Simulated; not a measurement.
## Ta3N5 (Cmcm): G0W0 under other settings

A base run on Ta3N5 (Cmcm), then changed inputs.

Program: an electronic-structure code. Level of theory: G0W0 on PBE, plane waves, PAW. Results are calculated unless marked as measured.

### Step 1. Set-up

It takes space group Cmcm (No. 63, orthorhombic). Conventional cell: a = 3.886 Å, b = 10.212 Å, c = 10.262 Å, α = 90.00°, β = 90.00°, γ = 90.00°. Ta has 6 N at 2.04 to 2.14 Å nearest. Ta has 6 N at 1.96 to 2.24 Å nearest. Nearest to N lie 4 Ta at 2.06 to 2.22 Å. Nearest to N lie 3 Ta at 1.96 to 2.04 Å. Nearest to N lie 4 Ta at 2.03 to 2.24 Å. Farther neighbours and most contacts between anions are not listed.

Structure file:

```cif
data_structure
_symmetry_space_group_name_H-M 'P 1'
_symmetry_Int_Tables_number 1
_cell_length_a 5.4631
_cell_length_b 5.4631
_cell_length_c 10.2624
_cell_angle_alpha 90.000
_cell_angle_beta 90.000
_cell_angle_gamma 138.330
_cell_volume 203.63
loop_
_atom_site_label
_atom_site_type_symbol
_atom_site_fract_x
_atom_site_fract_y
_atom_site_fract_z
_atom_site_occupancy
Ta1 Ta 0.80290 0.19710 0.25000 1
Ta2 Ta 0.19710 0.80290 0.75000 1
Ta3 Ta 0.86545 0.13455 0.55906 1
Ta4 Ta 0.13455 0.86545 0.05906 1
Ta5 Ta 0.13455 0.86545 0.44094 1
Ta6 Ta 0.86545 0.13455 0.94094 1
N7 N 0.23678 0.76322 0.25000 1
N8 N 0.76322 0.23678 0.75000 1
N9 N 0.95299 0.04701 0.11949 1
N10 N 0.04701 0.95299 0.61949 1
N11 N 0.04701 0.95299 0.88051 1
N12 N 0.95299 0.04701 0.38051 1
N13 N 0.69138 0.30862 0.07378 1
N14 N 0.30862 0.69138 0.57378 1
N15 N 0.30862 0.69138 0.92622 1
N16 N 0.69138 0.30862 0.42622 1
```

The cell and positions come from the Crystallography Open Database and are kept as given unless a step says otherwise. Spin-orbit coupling is left out unless a step names it. The default PAW set here is soft_2. Its files were made with PBE.

### Step 2. The base run: 4×4×2 mesh, 300 empty bands, screening to 75 eV

G0W0 replaces the xc potential by the self-energy, built once from these orbitals. Only a window of levels is corrected, while the sums run over the empty bands that the input names.

input.yaml reads:

```yaml
crystal:
  lattice:
    - [1.9431, -5.1059, 0.0]
    - [1.9431, 5.1059, 0.0]
    - [0.0, 0.0, 10.2624]
  atoms:
    - { symbol: Ta, position: [0.8029, 0.1971, 0.25] }
    - { symbol: Ta, position: [0.1971, 0.8029, 0.75] }
    - { symbol: Ta, position: [0.86545, 0.13455, 0.55906] }
    - { symbol: Ta, position: [0.13455, 0.86545, 0.05906] }
    - { symbol: Ta, position: [0.13455, 0.86545, 0.44094] }
    - { symbol: Ta, position: [0.86545, 0.13455, 0.94094] }
    - { symbol: "N", position: [0.23678, 0.76322, 0.25] }
    - { symbol: "N", position: [0.76322, 0.23678, 0.75] }
    - { symbol: "N", position: [0.95299, 0.04701, 0.11949] }
    - { symbol: "N", position: [0.04701, 0.95299, 0.61949] }
    - { symbol: "N", position: [0.04701, 0.95299, 0.88051] }
    - { symbol: "N", position: [0.95299, 0.04701, 0.38051] }
    - { symbol: "N", position: [0.69138, 0.30862, 0.07378] }
    - { symbol: "N", position: [0.30862, 0.69138, 0.57378] }
    - { symbol: "N", position: [0.30862, 0.69138, 0.92622] }
    - { symbol: "N", position: [0.69138, 0.30862, 0.42622] }
kpoints:
  mp_grid: { grid: [4, 4, 2] }
hamiltonian:
  xc: pbe
scf:
  occupations: { method: fixed }
gw:
  n_empty_bands: 300
  ecut_chi: 75.0
  qp_bands: [v4, c4]
  qp_kpoints: band_edges
  screening: { model: contour_deformation }
```

The run is started by

```console
> dft run input.yaml --threads 3 --pin off --max-ram 64512MiB --backend cuda --events-out ev --progress --plain --runs-dir out --devices 1 --max-vram 24GiB  # rebuilt from the run's record
```

Numbers of over 12 decimals in the logs are rounded to 6 here.

What it wrote:

```text
GPUs: using 1 of 1 available (devices: 1).
Engine: dft, x86_64-unknown-linux-gnu
Pseudopotentials: kind: paw
Pseudopotential: Ta, paw, valence charge 13, recommended cutoff 420 eV (normal), Ta.paw
Pseudopotential: N, paw, valence charge 5, recommended cutoff 420 eV (normal), N.paw
Functional definition: PBE
  parameter kappa = 0.804
  parameter beta = 0.066725
  exchange = pbe_x(kappa = kappa, mu = beta*pi^2/3)
  correlation = pbe_c(beta = beta)
device memory: the entry about to start is reckoned to put 4.5 GiB on a device that reports 67.7 GiB free (of which the cap on the GPU budget leaves the run 24.0 GiB)
GPU FFT provider: cuFFT
GPU libraries: cuBLAS 13.8.2, cuFFT 12.4.0, cuSOLVER 12.3.4
Crystal: 16 atoms, lattice volume = 203.632 Å³
Basis set: ecut = 420 eV, 3985 PW (Γ)
Bands: 80, of which v1, the nominal top of the filled ones, is band 64 counted from 1 (63 counted from 0)
Symmetry: 8 space group operations
Space group: Cmcm (ITA 63), of the structure as read, at distance tolerance 5.9e-5 Å
k-points: 14 of 32
Non-local potential: Ta, projectors of the file, l = 0: 3, l = 1: 2, l = 2: 2, l = 3: 1
Non-local potential: N, projectors of the file, l = 0: 2, l = 1: 2, l = 2: 1
PAW form: soft (Blöchl's): semilocal exchange-correlation on the pseudo side does not see the compensation charge
PAW one-centre angular grid: Ta, 590 points (default); XC on 64 Gauss nodes
PAW one-centre angular grid: N, 110 points (default); XC on 64 Gauss nodes
Initial density: superposition of atomic densities (neutral atoms: chi_scale 0, normalization atom), corrected by the library's trained network
Initial wavefunctions: pseudopotential atomic-orbital guess
GPU buffer pool allocated for 115200 grid points (all kernels)
GPU transforms: local potential and band sums: pruned to the plane-wave sphere, on 40×40×72
Functional: x = pbe(κ = 0.804, μ = 0.219515), c = pbe(β = 0.066725)
SCF iter   1: F=—  HF=-63450.146018 eV  |F-HF|=—  |Δ(HF+E_count)|=         —  Δρ=7.61e-3  dr2=1.04e-1  ethr=1.77e-3  ⟨swp⟩=5.0  Hψ=3872  notcnv=0  defer=188
preconditioner: auto → Resta (q_TF=auto, 2.525 Å⁻¹)  ε∞=7.2  [insulator: Δε(μ)=1.334 eV  Ē_g=9.381 eV  n_scr=56 (ndim 8)  ℏωp=23.3 eV  f_vac=0.062  ε∞_Penn≈7.2]
SCF iter   2: F=—  HF=-63450.126925 eV  |F-HF|=—  |Δ(HF+E_count)|=   1.91e-2  Δρ=3.54e-3  dr2=1.17e-2  ethr=8.11e-5  ⟨swp⟩=2.0  Hψ=1788  notcnv=0  defer=196
SCF iter   3: F=—  HF=-63450.126979 eV  |F-HF|=—  |Δ(HF+E_count)|=   5.40e-5  Δρ=1.70e-3  dr2=3.42e-3  ethr=9.10e-6  ⟨swp⟩=2.1  Hψ=1405  notcnv=0  defer=196
SCF iter   4: F=—  HF=-63450.127246 eV  |F-HF|=—  |Δ(HF+E_count)|=   2.67e-4  Δρ=2.57e-4  dr2=1.20e-4  ethr=2.68e-6  ⟨swp⟩=2.0  Hψ=1514  notcnv=0  defer=196
[...]
E_band       = -990.903166
  E_kinetic    = 3498.437049
  E_local      = -7472.656846  (includes V_loc(G=0)·N_el)
  E_nonlocal   = 543.866272
  E_hartree    = 2648.565138
  E_xc         = -1911.651647
  E_vxc        = -1987.523114  (∫ρ·V_xc dr)
  E_paw        = -51653.250502  (= ΣΔE_a)
  E_vpaw       = -870.164069  (= ΣTr[D̂ρ^β])
  E_aug_tail   = 0.001783  (compensation charges beyond the density's cutoff)
  E_ewald      = -9103.438537
  E_smearing   = -0.000000  (= −TS)
  E_closure    = -0.000000  (closes the sum)
  Σ components = -63450.127290   (vs F -63450.127290, Δ=0.00e0)
--- Band table (eV; the first three rows and the last of 14) ---
  k-point 0: bands = [... 60 lower, 11.1429, 11.4518, 11.6803, 11.9484, 13.4463, 13.7568, 14.1455, 14.4577, ... 12 higher]
  k-point 1: bands = [... 60 lower, 11.2494, 11.2494, 11.4189, 11.4189, 13.6297, 13.6297, 14.5215, 14.5215, ... 12 higher]
  k-point 2: bands = [... 60 lower, 11.0654, 11.1988, 11.3537, 11.8586, 13.9685, 14.5524, 14.6950, 14.8948, ... 12 higher]
  k-point 13: bands = [... 60 lower, 10.7828, 10.7828, 11.3715, 11.3715, 13.5783, 13.5783, 14.7007, 14.7007, ... 12 higher]
--- G₀W₀: contour deformation, 7 samples at zero and on the imaginary axis and 1 off it, 32 q-points, 300 empty bands' worth ---
  eigenvalues of the whole cell's RPA ε∞ on this k-mesh (on a slab, of 1 + 4πα/V) = 10.4051, 10.4197, 12.9236; static W/v taken at q = 0 is 0.087024
  gw.qp_kpoints: band_edges: 13 of 14 stored k-points solved, in 1 pass; an edge of the gap read off the rows below is read off those points alone
    valence top: of the k-points left out ik 7 came nearest to being solved in a further pass, in band 64 (counted from 1, as in the quasiparticle table): it holds the edge there only if its correction is more favourable than any solved in that band by at least 0.850 eV; those differ by 0.120 eV
    conduction bottom: of the k-points left out ik 7 came nearest to being solved in a further pass, in band 66 (counted from 1, as in the quasiparticle table): it holds the edge there only if its correction is more favourable than any solved in that band by at least 1.102 eV; those differ by 0.138 eV
    ik  band        ε_KS         Σx   Σc(E_QP)       V_xc       Z   E_QP_lin       E_QP  E_QP is
     0    61     11.1429   -21.2686     3.2321   -18.1515  0.7495    11.2578    11.2581  root
     0    62     11.4518   -21.6288     3.2757   -18.5266  0.7499    11.6247    11.6252  root
     0    63     11.6803   -22.5229     3.3649   -19.4031  0.7569    11.9244    11.9253  root
     0    64     11.9484   -21.4148     2.8755   -18.7960  0.7564    12.2042    12.2051  root
     0    65     13.4463   -13.2793    -4.4202   -18.3331  0.7796    14.0870    14.0800  root
     0    66     13.7568   -13.7478    -4.2807   -18.6958  0.7759    14.4321    14.4240  root
     0    67     14.1455   -13.5302    -4.3583   -18.5527  0.7757    14.8181    14.8098  root
     0    68     14.4577   -13.1757    -4.9330   -18.7799  0.7676    15.1390    15.1289  root
[...]
13    65     13.5783   -13.5316    -4.2560   -18.4226  0.7766    14.2204    14.2133  root
    13    66     13.5783   -13.5316    -4.2560   -18.4226  0.7766    14.2204    14.2133  root
    13    67     14.7007   -13.2372    -4.2616   -18.2011  0.7719    15.4129    15.4030  root
    13    68     14.7007   -13.2372    -4.2616   -18.2011  0.7719    15.4129    15.4030  root
[key lines of the parts left out:]
SCF converged after 8 iterations
Free energy (F): -63450.127290 eV
Fermi energy:    11.948418 eV
```

Run time: 19 s. Hardware: 1 × NVIDIA H100 80GB HBM3 (shared by 3 runs) with 3 threads of AMD EPYC 7R13 (Zen 3), shared host; peak memory 1.7 GiB.

The column dr2 measures how far the density is from self-consistency, as an energy; F and HF (Harris–Foulkes) agree once it is small.

This step gave:

```yaml
bands_summed: 364
rpa_eps_infinity_on_this_mesh_eigenvalues: 10.41, 10.42, 12.92
plane_waves_in_the_screening_matrix: 299
q_points_in_the_mesh: 32
g0w0_gap_on_the_mesh: 1.599 eV
k_of_the_valence_top: 0, 0, 0
k_of_the_conduction_bottom: -0.5, -0.5, 0
starting_gap_on_the_mesh: 1.262 eV
z_at_the_valence_top: 0.7564
z_at_the_conduction_bottom: 0.7826
least_direct_g0w0_gap_on_the_computed_points: 1.843 eV
```

The gap on the mesh goes from 1.26 eV to 1.60 eV, a correction of +0.34 eV. Between the two edge states, bare exchange in place of the xc potential would open the gap by 7.62 eV, and correlation takes back 7.28 eV.

### Step 3. Variant: fewer bands

Changes to input.yaml since step 2:

```diff
@@ -29,4 +29,4 @@
 gw:
-  n_empty_bands: 300
-  ecut_chi: 75.0
+  n_empty_bands: 154
+  ecut_chi: 60
   qp_bands: [v4, c4]
```

What it wrote:

```text
GPUs: using 1 of 1 available (devices: 1).
[...]
GPU FFT provider: cuFFT
GPU libraries: cuBLAS 13.8.2, cuFFT 12.4.0, cuSOLVER 12.3.4
Crystal: 16 atoms, lattice volume = 203.632 Å³
Basis set: ecut = 420 eV, 3985 PW (Γ)
Bands: 80, of which v1, the nominal top of the filled ones, is band 64 counted from 1 (63 counted from 0)
Symmetry: 8 space group operations
[...]
k-points: 14 of 32
[...]
GPU buffer pool allocated for 115200 grid points (all kernels)
[...]
SCF iter   1: F=—  HF=-63450.146018 eV  |F-HF|=—  |Δ(HF+E_count)|=         —  Δρ=7.61e-3  dr2=1.04e-1  ethr=1.77e-3  ⟨swp⟩=5.0  Hψ=3872  notcnv=0  defer=188
[...]
SCF iter   8: F=-63450.127290 eV  HF=-63450.127290 eV  |F-HF|=3.65e-8  |Δ(HF+E_count)|=   4.78e-7  Δρ=2.83e-6  dr2=2.91e-8  ethr=7.81e-11  ⟨swp⟩=12.2  Hψ=4376  notcnv=0
SCF 1 converged in 8 iterations: F = -63450.127290 eV  dr2 = 2.91e-8
[...]
NSCF: frozen V_eff on 14 k-points
[...]
G₀W₀ screening: q 1/14
[... further progress lines ...]
[...]
SCF converged after 8 iterations
Free energy (F): -63450.127290 eV
[...]
Internal energy: -63450.127290 eV  (E = F + TS)
E sigma→0 (E₀):  -63450.127290 eV
Fermi energy:    11.948418 eV
[...]
--- Band table (eV; the first three rows and the last of 14) ---
  k-point 0: bands = [... 60 lower, 11.1429, 11.4518, 11.6803, 11.9484, 13.4463, 13.7568, 14.1455, 14.4577, ... 12 higher]
  k-point 1: bands = [... 60 lower, 11.2494, 11.2494, 11.4189, 11.4189, 13.6297, 13.6297, 14.5215, 14.5215, ... 12 higher]
  k-point 2: bands = [... 60 lower, 11.0654, 11.1988, 11.3537, 11.8586, 13.9685, 14.5524, 14.6950, 14.8948, ... 12 higher]
  k-point 13: bands = [... 60 lower, 10.7828, 10.7828, 11.3715, 11.3715, 13.5783, 13.5783, 14.7007, 14.7007, ... 12 higher]
[...]
0    61     11.1429   -21.2686     3.4916   -18.1515  0.7526    11.5154    11.5175  root
     0    62     11.4518   -21.6288     3.5402   -18.5266  0.7531    11.8867    11.8897  root
     0    63     11.6803   -22.5229     3.6469   -19.4031  0.7602    12.2035    12.2073  root
     0    64     11.9484   -21.4148     3.1593   -18.7960  0.7597    12.4851    12.4889  root
     0    65     13.4463   -13.2793    -4.1173   -18.3331  0.7826    14.4004    14.3829  root
     0    66     13.7568   -13.7478    -3.9782   -18.6958  0.7790    14.7463    14.7266  root
     0    67     14.1455   -13.5302    -4.0638   -18.5527  0.7786    15.1241    15.1043  root
     0    68     14.4577   -13.1757    -4.6362   -18.7799  0.7706    15.4494    15.4256  root
[...]
13    65     13.5783   -13.5316    -3.9575   -18.4226  0.7796    14.5294    14.5118  root
    13    66     13.5783   -13.5316    -3.9575   -18.4226  0.7796    14.5294    14.5118  root
    13    67     14.7007   -13.2372    -3.9811   -18.2011  0.7750    15.7056    15.6835  root
    13    68     14.7007   -13.2372    -3.9811   -18.2011  0.7750    15.7056    15.6835  root
```

The job ended after 19 s (1 × NVIDIA H100 80GB HBM3 (shared by 3 runs) with 3 threads; peak memory 1.4 GiB; 30 s of CPU time).

Against the base:

```csv
setting,base,variant
empty bands,300,154
screening cutoff (eV),75.0,60
```

```csv
quantity,variant,base
starting gap on the mesh,1.262,1.262
G0W0 gap on the mesh,1.613,1.599
least direct G0W0 gap on the computed points,1.863,1.843
Z at the valence top,0.760,0.756
Z at the conduction bottom,0.785,0.783
```

### Step 4. Outcome

- base: 1.60 eV, 19 s
- fewer bands: 1.61 eV, 19 s

What this shows: Fewer bands: the gap moves by +0.01 eV; such settings are too crude to quote. The variant differs from the base in empty bands and screening cutoff together, so the change can't be laid to one of them. All runs here use a coarse mesh and modest cutoffs; they test settings and are not final values. The many-body steps are scalar-relativistic: spin-orbit coupling is not in them.

[Paths, hosts, dates, memory and timing lines, banners, echoed tables and standing remarks are left out of the program output.]

[Logs are printed without paths, hosts, clocks, repeated set-up lines and the standing remarks that a program may print on its own settings, such as how far it seeks lower states.]

[Runs of the session that timed out or met a known fault of the program may be left out.]

[Cells called generated may have been cut or substituted from an entry of the Crystallography Open Database or the Materials Project.]

[Hosts, paths, dates, database ids (printed as entryN), source tags and the programs' standing remarks are cut or masked in the printed files.]
